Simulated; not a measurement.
Entries from a set of simulations; values are calculated unless marked as measured.

### Li (bcc): relaxation for a chemical potential

It takes space group Im-3m (No. 229, cubic). Conventional cell: a = 3.475 Å, b = 3.475 Å, c = 3.475 Å, α = 90.00°, β = 90.00°, γ = 90.00°. Nearest to Li lie 8 Li at 3.01 Å.

```
Li
1.0
    -1.73742    1.73742    1.73742
     1.73742   -1.73742    1.73742
     1.73742    1.73742   -1.73742
Li
1
Cartesian
  0.0000 0.0000 0.0000
```

```yaml
method: plane-wave PAW DFT, r2SCAN; relaxation of a reference phase for chemical potentials; PAW set soft_1
program: unnamed code
settings: cutoff 500 eV, 15×15×15 k-mesh, smearing width 0.05 eV, PAW set soft 1
cost: 1 run, 3.8 s in all on 2 threads of Arm Neoverse V2, shared host (the runs of this entry)
volume_per_atom_start_and_end: 21.61 and 20.98 Å³
cell_vectors_at_the_end_lengths: 3.009, 3.009, 3.009 Å
```

The cell shrank by 2.9 % in volume. The energy per atom is on the program's own zero and has a meaning only in differences between runs alike.

[Logs are printed without paths, hosts, clocks, repeated set-up lines and the standing remarks that a program may print on its own settings, such as how far it seeks lower states.]

[Hosts, paths, dates, database ids (printed as entryN), source tags and the programs' standing remarks are cut or masked in the printed files.]
